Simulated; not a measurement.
# Angle-resolved view of monolayer TiBrO, part 4 of 5

Wanted: the bands by layer, the work function or ionisation potential, and valence spectra of monolayer TiBrO.

DFT, PBEsol, plane-wave PAW, default files, scalar-relativistic (the session's first sound run).

So far, work function, upper face (eV): step 3 (relaxing the atoms, PBEsol) 4.86; step 4 (layer-resolved bands, DOS and potential, PBEsol) 4.85; step 5 (with spin–orbit coupling, PBEsol spin-orbit) 4.84.

## Step 6: Core levels by total-energy differences

This step: DFT, PBEsol, plane-wave PAW, default files, scalar-relativistic.

System of this step: TiBrO. The cell holds 24 atoms: 8 Br, 8 Ti and 8 O. Cell: a = 6.974 Å, b = 7.574 Å, c = 20.595 Å, α = 90.0°, β = 90.0°, γ = 90.0°. It derives from TiBrO. How the cell was made: sheets cut from a layered crystal; 1 sheet. Regions: L1, 4 atoms (4 Br); L2, 4 atoms (4 Ti); L3, 4 atoms (4 O); mid, 8 atoms (4 O and 4 Ti); rest, 4 atoms (4 Br). Vacuum lies along c.

Core levels are what XPS measures. Each chosen atom gets a core hole in a self-consistent pass of its own, in a cell repeated 2×2×1 to part the hole from its images.

Input file input.yaml:

```yaml
crystal:
  lattice:
    - [6.974, 0.0, 0.0]
    - [0.0, 7.574, 0.0]
    - [0.0, 0.0, 20.595024]
  atoms:
    - { symbol: Br, position: [0.25, 0.25, 0.62276621] }
    - { symbol: Br, position: [0.25, 0.75, 0.62276621] }
    - { symbol: Br, position: [0.75, 0.25, 0.62276621] }
    - { symbol: Br, position: [0.75, 0.75, 0.62276621] }
    - { symbol: Ti, position: [0.0, 0.25, 0.5307055401], spin: -0.6 }
    - { symbol: Ti, position: [0.0, 0.75, 0.5307055401], spin: -0.6 }
    - { symbol: Ti, position: [0.5, 0.25, 0.5307055401], spin: -0.6 }
    - { symbol: Ti, position: [0.5, 0.75, 0.5307055401], spin: -0.6 }
    - { symbol: O, position: [0.0, 0.0, 0.527168776] }
    - { symbol: O, position: [0.0, 0.5, 0.527168776] }
    - { symbol: O, position: [0.5, 0.0, 0.527168776] }
    - { symbol: O, position: [0.5, 0.5, 0.527168776] }
    - { symbol: O, position: [0.25, 0.25, 0.4728320036] }
    - { symbol: O, position: [0.25, 0.75, 0.4728320036] }
    - { symbol: O, position: [0.75, 0.25, 0.4728320036] }
    - { symbol: O, position: [0.75, 0.75, 0.4728320036] }
    - { symbol: Ti, position: [0.25, 0.0, 0.4692950158], spin: 0.6 }
    - { symbol: Ti, position: [0.25, 0.5, 0.4692950158], spin: 0.6 }
    - { symbol: Ti, position: [0.75, 0.0, 0.4692950158], spin: 0.6 }
    - { symbol: Ti, position: [0.75, 0.5, 0.4692950158], spin: 0.6 }
    - { symbol: Br, position: [0.0, 0.0, 0.3772324545] }
    - { symbol: Br, position: [0.0, 0.5, 0.3772324545] }
    - { symbol: Br, position: [0.5, 0.0, 0.3772324545] }
    - { symbol: Br, position: [0.5, 0.5, 0.3772324545] }
magnetization:
  spin_polarized: true
kpoints:
  mp_grid: { grid: [4, 4, 1] }
scf:
  occupations: { method: fermi_dirac, width: 0.02 }
  n_extra_bands: 8
hamiltonian:
  xc: pbesol
  pseudopotentials: { kind: paw }
output:
  forces: true
  write_potential: true
  volumetric_format: []
  core_levels:
    shells: { Br: "3d", O: "1s", Ti: "2p" }
    counted_from: fermi_level
```

The run is started by

```console
> dft run input.yaml --threads 4 --pin off --max-ram 8192MiB --backend cpu --events-out ev --progress --plain --runs-dir out
```

Numbers of over 12 decimals in the logs are rounded to 6 here.

What it wrote:

```text
scf.n_extra_bands = 8 over 100 filled bands (N_el = 200.0): the run solves 108 bands
Engine: dft, aarch64-unknown-linux-gnu
Pseudopotentials: kind: paw
Pseudopotential: Br, paw, valence charge 7, recommended cutoff 420 eV (normal), Br.paw
Pseudopotential: Ti, paw, valence charge 12, recommended cutoff 420 eV (normal), Ti.paw
Pseudopotential: O, paw, valence charge 6, recommended cutoff 420 eV (normal), O.paw
Functional definition: PBEsol
  exchange = pbesol_x
  correlation = pbesol_c
Crystal: 24 atoms, lattice volume = 1087.851 Å³
Basis set: ecut = 420 eV, 21311 PW (Γ), exchange–correlation on 96×108×288 points (8 copies of the dense FFT grid, shifted against one another)
Bands: 108, of which v1, the nominal top of the filled ones, is band 100 counted from 1 (99 counted from 0)
Symmetry: 16 space group operations
Space group: Pmm2 (ITA 25), of the structure as read, at distance tolerance 1.0e-4 Å
Magnetic group: BNS 59.408 (UNI 506), of the structure as read, at distance tolerance 1.0e-4 Å
k-points: 9 of 16
Non-local potential: Br, projectors of the file, l = 0: 2, l = 1: 2, l = 2: 2
Non-local potential: Ti, projectors of the file, l = 0: 3, l = 1: 2, l = 2: 3, l = 3: 1
Non-local potential: O, projectors of the file, l = 0: 2, l = 1: 2, l = 2: 1
PAW form: soft (Blöchl's): semilocal exchange-correlation on the pseudo side does not see the compensation charge
PAW frozen core: Br, regenerated for the run's functional, and the local potential with it (the file was generated under x = pbe(κ = 0.804, μ = 0.219515), c = pbe(β = 0.066725))
PAW frozen core: Ti, regenerated for the run's functional, and the local potential with it (the file was generated under x = pbe(κ = 0.804, μ = 0.219515), c = pbe(β = 0.066725))
PAW frozen core: O, regenerated for the run's functional, and the local potential with it (the file was generated under x = pbe(κ = 0.804, μ = 0.219515), c = pbe(β = 0.066725))
PAW one-centre angular grid: Br, 110 points (default); XC on 64 Gauss nodes
PAW one-centre angular grid: Ti, 590 points (default); XC on 64 Gauss nodes
PAW one-centre angular grid: O, 110 points (default); XC on 64 Gauss nodes
Initial density: superposition of atomic densities (neutral atoms: chi_scale 0, normalization atom)
Starting moments: Σ|m| = 4.8 μB on 8 of 24 sites
Starting magnetic order: antiferromagnet; an inversion exchanges its spin sublattices: spin-degenerate at every k-point
Initial wavefunctions: pseudopotential atomic-orbital guess
Functional: x = pbesol(κ = 0.804, μ = 0.123457), c = pbesol(β = 0.046)
[...]
E_smearing   = -0.021625  (= −TS)
  E_closure    = 0.000000  (closes the sum)
  Σ components = -46200.753336   (vs F -46200.753336, Δ=0.00e0)
--- Forces (eV/Å), atoms counted from 1 ---
  atom   1  Br     0.00000000    -0.00000000     0.06079419
  atom   2  Br     0.00000000    -0.00000000     0.06079419
  atom   3  Br     0.00000000    -0.00000000     0.06079419
  atom   4  Br    -0.00000000    -0.00000000     0.06079419
  atom   5  Ti    -0.00000000    -0.00000000     0.19069987
  atom   6  Ti    -0.00000000     0.00000000     0.19069987
  atom   7  Ti    -0.00000000     0.00000000     0.19069987
  atom   8  Ti    -0.00000000    -0.00000000     0.19069987
[...]
atom  21  Br     0.00000000     0.00000000    -0.06044116
  atom  22  Br     0.00000000     0.00000000    -0.06044116
  atom  23  Br    -0.00000000     0.00000000    -0.06044116
  atom  24  Br    -0.00000000     0.00000000    -0.06044116
  max |Σ_I F_I| component: 1.13e-6 eV/Å
--- Band table (eV; the first three rows and the last of 18) ---
  k-point 0 ↑: bands = [... 96 lower, -1.0438, -0.4890, -0.4890, -0.1562, 0.3668, 0.3668, 0.6893, 0.7693, ... 4 higher]
  k-point 1 ↑: bands = [... 96 lower, -0.6502, -0.3346, -0.3346, -0.1699, 0.0768, 0.6784, 0.7345, 0.7346, ... 4 higher]
  k-point 2 ↑: bands = [... 96 lower, -0.1211, -0.1211, 0.2012, 0.2012, 0.2799, 0.2799, 0.2799, 0.2799, ... 4 higher]
  k-point 8 ↓: bands = [... 96 lower, 0.2646, 0.2646, 0.2646, 0.2646, 0.3092, 0.3092, 0.3092, 0.3092, ... 4 higher]
--- Core levels from the Fermi level (as output.core_levels.counted_from types it; a hole's nearest image at 7.0 Å) ---
  atom         alike  shell      binding/eV   shift/eV difference/eV images/eV   SCF
  Br 0             4     3d          68.843     +0.000        68.843         –    20
  Ti 4             4     2p         453.946     +0.000       453.946         –    20
  O 8              4     1s               –          –             –         –     –
  O 12             4     1s               –          –             –         –     –
  Ti 16            4     2p         453.946     +0.000       453.946         –    20
  Br 20            4     3d          68.843     -0.000        68.843         –    20
  the dataset of Br with a 3d hole: scattering error 0.012 eV (0.002 eV in the local channel); free atom: scalar-relativistic, large and small components
  the two lines of Br's 3d: 3d3/2 +0.616 eV and 3d5/2 -0.411 eV off its levels, 2 : 3 in strength
  the dataset of Ti with a 2p hole: scattering error 0.003 eV; free atom: scalar-relativistic, large and small components
  the two lines of Ti's 2p: 2p1/2 +3.743 eV and 2p3/2 -1.871 eV off its levels, 1 : 2 in strength
  the dataset of O with a 1s hole: scattering error 0.001 eV (0.001 eV in the local channel); free atom: scalar-relativistic, large and small components
  Br 0 3d: seeded_moment_not_kept
  Ti 4 2p: seeded_moment_not_kept
  Ti 16 2p: seeded_moment_not_kept
  Br 20 3d: seeded_moment_not_kept
Error: core levels: 2 of 6 not solved. The first is O 8 1s: beside the hole the other atoms' moments, 0.55 μ_B in the run without it, are gone or turned over by 0.31, a larger change than a hole causes, so the two cells are in unlike states. Fix: type the starting moments and occupations of the run's own state, unless the hole started from it, as in most collinear magnets
[key lines of the parts left out:]
SCF converged after 9 iterations
Magnetization: 0.9469 μB (100.4735 up, 99.5265 down)
Free energy (F): -46200.753336 eV
Fermi energy:    0.232999 eV
```

Wall time 24 min (4 threads of Arm Neoverse V2, shared host); peak memory 4 GiB.

The run ended with an error after its SCF loop had closed; no result of it is taken.

The program's message: “Error: core levels: 2 of 6 not solved. The first is O 8 1s: beside the hole the other atoms' moments, 0.55 μ_B in the run without it, are gone or turned over by 0.31, a larger change than a hole cause …”

## Step 7: With LDA

This step: DFT, LDA, plane-wave PAW, default files, scalar-relativistic.

System of this step: TiBrO. The cell holds 6 atoms: 2 Br, 2 Ti and 2 O. Cell: a = 3.487 Å, b = 3.787 Å, c = 20.595 Å, α = 90.0°, β = 90.0°, γ = 90.0°. It derives from TiBrO. How the cell was made: sheets cut from a layered crystal; 1 sheet. Regions: L1, 1 atom (1 Br); L2, 1 atom (1 Ti); L3, 1 atom (1 O); mid, 2 atoms (1 O and 1 Ti); rest, 1 atom (1 Br). Vacuum lies along c.

The run is repeated with LDA on the same cell, to see how much the levels hang on the functional.

Input file input.yaml:

```yaml
crystal:
  lattice:
    - [3.487, 0.0, 0.0]
    - [0.0, 3.787, 0.0]
    - [0.0, 0.0, 20.595024]
  atoms:
    - { symbol: Br, position: [0.5, 0.5, 0.62276621] }
    - { symbol: Ti, position: [0.0, 0.5, 0.5307055401], spin: -0.6 }
    - { symbol: O, position: [0.0, 0.0, 0.527168776] }
    - { symbol: O, position: [0.5, 0.5, 0.4728320036] }
    - { symbol: Ti, position: [0.5, 0.0, 0.4692950158], spin: 0.6 }
    - { symbol: Br, position: [0.0, 0.0, 0.3772324545] }
magnetization:
  spin_polarized: true
kpoints:
  mp_grid: { grid: [8, 8, 1] }
scf:
  occupations: { method: fermi_dirac, width: 0.02 }
  n_extra_bands: 8
hamiltonian:
  xc: lda
  pseudopotentials: { kind: paw }
output:
  forces: true
  write_potential: true
  volumetric_format: []
  eigenstates:
    kpoints:
      - [0.5, 0.0, 0.0]
      - [0.45833333, 0.0, 0.0]
      - [0.41666667, 0.0, 0.0]
      - [0.375, 0.0, 0.0]
      - [0.33333333, 0.0, 0.0]
      - [0.29166667, 0.0, 0.0]
      # [... 40 more points ...]
      - [0.5, 0.08333333, 0.0]
      - [0.5, 0.04166667, 0.0]
    e_range: [-8.0, 6.0]
    unfold:
      supercell_matrix: [[1, 0, 0], [0, 1, 0], [0, 0, 1]]
      layers:
        axis: 3
        edges: [0.183011, 0.430984, 0.553651, 0.553751, 0.816987]
```

What it wrote:

```text
[...]
Crystal: 6 atoms, lattice volume = 271.963 Å³
Basis set: ecut = 420 eV, 5311 PW (Γ)
Bands: 33, of which v1, the nominal top of the filled ones, is band 25 counted from 1 (24 counted from 0)
Symmetry: 4 space group operations
[...]
k-points: 25 of 64
[...]
Starting moments: Σ|m| = 1.2 μB on 2 of 6 sites
[...]
SCF iter   1: F=—  HF=-11411.847080 eV  |F-HF|=—  |Δ(HF+E_count)|=         —  Δρ=3.76e-2 (↑3.76e-2 ↓3.76e-2)  dr2=1.62e1  dr2_m=3.22e-1  M=0.001 μB ∫|m|=0.044 μB  β_m=0.30  ethr=3.10e-3  ⟨swp⟩=9.2  Hψ=8696  notcnv=0
[...]
SCF iter  12: F=-11406.789869 eV  HF=-11406.789869 eV  |F-HF|=2.18e-11  |Δ(HF+E_count)|=  7.99e-10  Δρ=7.93e-8 (↑7.66e-8 ↓7.93e-8)  dr2=4.62e-11  dr2_m=4.39e-12  M=-0.000 μB ∫|m|=0.000 μB  ethr=1.00e-12  ⟨swp⟩=14.7  Hψ=11333  notcnv=0
SCF 1 converged in 12 iterations: F = -11406.789869 eV  dr2 = 4.62e-11
[...]
Starting moments: Σ|m| = 4 μB on 2 of 6 sites
SCF iter   1: F=—  HF=-11410.016858 eV  |F-HF|=—  |Δ(HF+E_count)|=         —  Δρ=4.97e-2 (↑4.97e-2 ↓4.97e-2)  dr2=1.60e1  dr2_m=3.11e0  M=0.000 μB ∫|m|=1.266 μB  β_m=0.30  ethr=3.10e-3  ⟨swp⟩=9.0  Hψ=8650  notcnv=0
[...]
SCF iter  20: F=-11406.789869 eV  HF=-11406.789869 eV  |F-HF|=4.37e-11  |Δ(HF+E_count)|=  5.13e-10  Δρ=1.29e-7 (↑6.03e-8 ↓1.29e-7)  dr2=5.74e-11  dr2_m=1.55e-11  M=-0.000 μB ∫|m|=0.000 μB  ethr=1.00e-12  ⟨swp⟩=1.1  Hψ=4572  notcnv=0
SCF 2 converged in 20 iterations: F = -11406.789869 eV  dr2 = 5.74e-11
[...]
SCF converged after 12 iterations
Magnetization: -0.0000 μB (25.0000 up, 25.0000 down)
Absolute magnetization: 0.0000 μB (∫|ρ↑−ρ↓|, with the PAW one-centre terms)
[...]
Per-site moments (μB) at R_I (Å): [(-1.3375367201371552e-7, 1.062504), (-1.3682461308049086e-5, 0.781646), (-6.653621720327242e-7, 0.781646), (-1.0365534770120404e-6, 0.781647), (-1.2882680340315493e-5, 0.781647), (-1.9879654438024875e-7, 1.062516)]
Free energy (F): -11406.789869 eV
[...]
Internal energy: -11406.783212 eV  (E = F + TS)
E sigma→0 (E₀):  -11406.786540 eV
Entropy (-TS):   -0.006657 eV (-1.110 meV/atom)
Fermi energy:    -0.016796 eV
[...]
--- Forces (eV/Å), atoms counted from 1 ---
  atom   1  Br     0.00000000     0.00000000    -0.19380063
  atom   2  Ti     0.00000000     0.00000000     0.09586417
  atom   3  O      0.00000000     0.00000000    -0.01828436
  atom   4  O      0.00000000     0.00000000     0.01817297
  atom   5  Ti     0.00000000     0.00000000    -0.09607634
  atom   6  Br     0.00000000     0.00000000     0.19414530
  max |Σ_I F_I| component: 2.11e-5 eV/Å
--- Band table (eV; the first three rows and the last of 50) ---
  k-point 0 ↑: bands = [... 21 lower, -2.6269, -2.5387, -2.4273, -1.2192, -0.3865, 0.4683, 0.7534, 0.8674, ... 4 higher]
  k-point 1 ↑: bands = [... 21 lower, -2.7925, -2.5868, -2.4921, -0.8288, -0.3976, 0.5817, 0.8251, 0.8763, ... 4 higher]
  k-point 2 ↑: bands = [... 21 lower, -2.8102, -2.7715, -2.5543, -0.3473, 0.0187, 0.7088, 1.0463, 1.2300, ... 4 higher]
  k-point 24 ↓: bands = [... 21 lower, -3.8645, -3.3077, -3.3077, 0.5415, 0.5415, 1.5803, 1.5803, 1.8425, ... 4 higher]
```

The job ended after 88 s (4 threads; peak memory 0.85 GiB).

This step gave:

```
free energy               : -11406.7899 eV
energy at zero smearing   : -11406.7865 eV
smearing term TS          : 0.006657 eV
Fermi energy              : -0.01680 eV
work function, upper face : 5.105 eV
work function, lower face : 5.105 eV
```

A(k,E), total, spin up over k along the path and E. Zero: Fermi level.

Values in eV⁻¹, 12 rows by 16 columns, each cell a mean:
```
3.1 3.0 3.2 2.9 2.5 1.6 2.2 3.4 3.6 4.2 5.3 5.6 4.6 3.9 3.8 3.2
2.1 2.5 2.4 2.5 2.6 3.0 2.3 1.4 1.2 1.7 1.5 1.3 2.2 2.0 1.4 1.8
1.6 1.4 2.1 1.8 1.4 1.1 1.9 2.0 2.1 2.0 1.9 1.7 1.8 2.6 2.1 1.8
2.1 2.1 1.4 1.1 1.5 1.8 0.8 0.3 0.2 0.1 0.1 0.1 0.1 0.2 1.6 2.1
0.3 0.3 0.3 0.9 0.9 0.2 0.2 0.1 0.1 0.1 0.1 0.1 0.1 0.1 0.2 0.3
2.1 1.7 1.5 2.6 3.0 2.2 1.8 1.9 1.1 0.2 0.1 0.1 0.2 0.5 1.9 2.1
0.5 1.9 2.7 2.8 2.5 2.9 2.8 2.6 3.3 3.0 2.4 2.2 2.2 2.0 0.6 0.4
3.1 1.6 2.5 1.7 1.4 1.7 2.2 2.2 2.3 3.5 3.1 2.3 2.3 2.3 2.5 3.5
1.7 2.9 1.6 1.1 1.2 0.5 0.2 0.3 0.3 0.2 1.3 2.2 2.2 2.2 2.0 1.3
3.9 3.1 2.3 2.1 2.0 1.4 0.3 0.2 0.1 0.2 0.3 0.5 0.9 1.9 2.6 3.9
1.9 2.1 2.9 3.2 3.2 3.9 4.2 2.6 2.4 2.6 2.8 2.9 2.9 2.5 2.4 1.9
0.7 0.6 0.5 0.4 0.6 1.2 1.9 2.4 2.0 1.8 1.6 1.3 1.0 1.7 1.9 0.8
```
Columns: k along the path (Å⁻¹) from 0 to 3.46; rows upwards: E (eV) from -7.7 to 2.26.

Peaks of A(k,E) at the labelled points: for each region the eleven nearest the zero at most, each over 6 % of that point's highest, and the highest may be left out; weight and spread sum the levels within three half widths or 0.3 eV, so near peaks share levels. Peaks of the spectral function, the first 40 of 109 rows:

| point | weight on | E (eV) | A (1/eV) | weight near the peak | rms spread of levels (eV) |
| --- | --- | --- | --- | --- | --- |
| X | total | -6.84 | 12.9 | 4 | 0 |
| X | total | -5.86 | 13.73 | 4 | 0 |
| X | total | -5.46 | 13.71 | 4 | 0 |
| X | total | -4.34 | 13.59 | 4 | 0 |
| X | total | -3.9 | 13.53 | 4 | 0 |
| X | total | -2.3 | 12.92 | 4 | 0 |
| X | total | -0.68 | 12.91 | 4 | 0 |
| X | total | 0.56 | 13.05 | 4 | 0 |
| X | total | 1.46 | 13.25 | 4 | 0 |
| X | total | 2.02 | 13.23 | 4 | 0 |
| X | top | -6.84 | 1.035 | 0.309 | 0 |
| X | top | -5.86 | 4.072 | 1.261 | 0 |
| X | top | -4.34 | 3.435 | 0.99 | 0 |
| X | top | -3.9 | 5.223 | 1.581 | 0 |
| X | top | -2.3 | 5.09 | 1.586 | 0 |
| X | top | -0.68 | 2.27 | 0.702 | 0 |
| X | top | 0.56 | 1.334 | 0.405 | 0 |
| X | top | 1.46 | 1.205 | 0.354 | 0 |
| X | top | 2.02 | 1.886 | 0.577 | 0 |
| X | middle | -6.84 | 11.26 | 3.517 | 0 |
| X | middle | -5.86 | 6.065 | 1.623 | 0 |
| X | middle | -5.46 | 12.74 | 3.871 | 0 |
| X | middle | -4.34 | 7.095 | 2.129 | 0 |
| X | middle | -3.9 | 3.675 | 1.015 | 0 |
| X | middle | -2.3 | 3.023 | 0.915 | 0 |
| X | middle | -0.68 | 8.918 | 2.765 | 0 |
| X | middle | 0.56 | 10.97 | 3.373 | 0 |
| X | middle | 1.46 | 11.42 | 3.466 | 0 |
| X | middle | 2.02 | 10.09 | 3.04 | 0 |
| Γ | total | -3.22 | 7.342 | 2 | 0 |
| Γ | total | -2.84 | 8.752 | 4 | 0.12 |
| Γ | total | -2.54 | 13.68 | 6 | 0.082 |
| Γ | total | -1.2 | 6.706 | 2 | 0 |
| Γ | total | -0.36 | 6.695 | 2 | 0 |
| Γ | total | 0.5 | 7.669 | 4 | 0.143 |
| Γ | total | 0.8 | 10.47 | 4 | 0.057 |
| Γ | total | 1.5 | 7.087 | 2 | 0 |
| Γ | total | 2.1 | 8.603 | 4 | 0.084 |
| Γ | total | 2.24 | 8.664 | 4 | 0.084 |
| Γ | top | -6.12 | 0.903 | 0.416 | 0.137 |

The planar mean, electrostatic potential oscillates, so the rows of the table below give means over windows of 0.5 Å about each position, cut where the curve ends. Its maxima inside the range that stand out by 2 % of the span (Å: eV): 8.72: -0.276, 10.30: -11.4, 11.87: -0.276. Its minima: 7.72: -8.05, 9.87: -12.7, 10.73: -12.7, 12.87: -8.05.

From the Fermi level. Table of planar mean, electrostatic potential by z; means over each step:

| z (Å) | planar mean, electrostatic potential (eV) |
| --- | --- |
| 0.0 | 5.11 |
| 0.5 | 5.11 |
| 1.0 | 5.11 |
| 1.5 | 5.11 |
| 2.0 | 5.11 |
| 2.5 | 5.10 |
| 3.0 | 5.10 |
| 3.5 | 5.10 |
| 4.0 | 5.10 |
| 4.5 | 5.10 |
| 5.0 | 5.10 |
| 5.5 | 5.08 |
| 6.0 | 4.95 |
| 6.5 | 4.32 |
| 7.0 | 0.982 |
| 7.5 | -6.03 |
| 8.0 | -6.83 |
| 8.5 | -1.64 |
| 9.0 | -3.24 |
| 9.5 | -10.5 |
| 10.0 | -12.1 |
| 10.5 | -11.9 |
| 11.0 | -11.4 |
| 11.5 | -4.59 |
| 12.0 | -1.09 |
| 12.5 | -6.00 |
| 13.0 | -6.88 |
| 13.5 | -0.322 |
| 14.0 | 4.05 |
| 14.5 | 4.89 |
| 15.0 | 5.06 |
| 15.5 | 5.10 |
| 16.0 | 5.10 |
| 16.5 | 5.10 |
| 17.0 | 5.10 |
| 17.5 | 5.10 |
| 18.0 | 5.10 |
| 18.5 | 5.10 |
| 19.0 | 5.10 |
| 19.5 | 5.10 |
| 20.0 | 5.10 |

Levels are drawn here with a half width of 0.1 eV, so heights of A(k,E) don't compare between steps with other widths.

Side by side:

| quantity | this run | base run | difference |
| --- | --- | --- | --- |
| work function, upper face (eV) | 5.105 | 4.8528 | 0.252 |
| work function, lower face (eV) | 5.105 | 4.8528 | 0.252 |

The two runs differ clearly in the work function, upper face: 5.11 eV against 4.85 eV.

No moment survives the cycle: this start ends non-magnetic.

(Part 4 of 5 ends here.)

[Logs are printed without paths, hosts, clocks, repeated set-up lines and the standing remarks that a program may print on its own settings, such as how far it seeks lower states.]

[Hosts, paths, dates, database ids (printed as entryN), source tags and the programs' standing remarks are cut or masked in the printed files.]

[Maps of the electrostatic potential energy from the program leave out the sawtooth potential of an applied field or a dipole correction, so their vacuum need not be flat; work functions include it.]
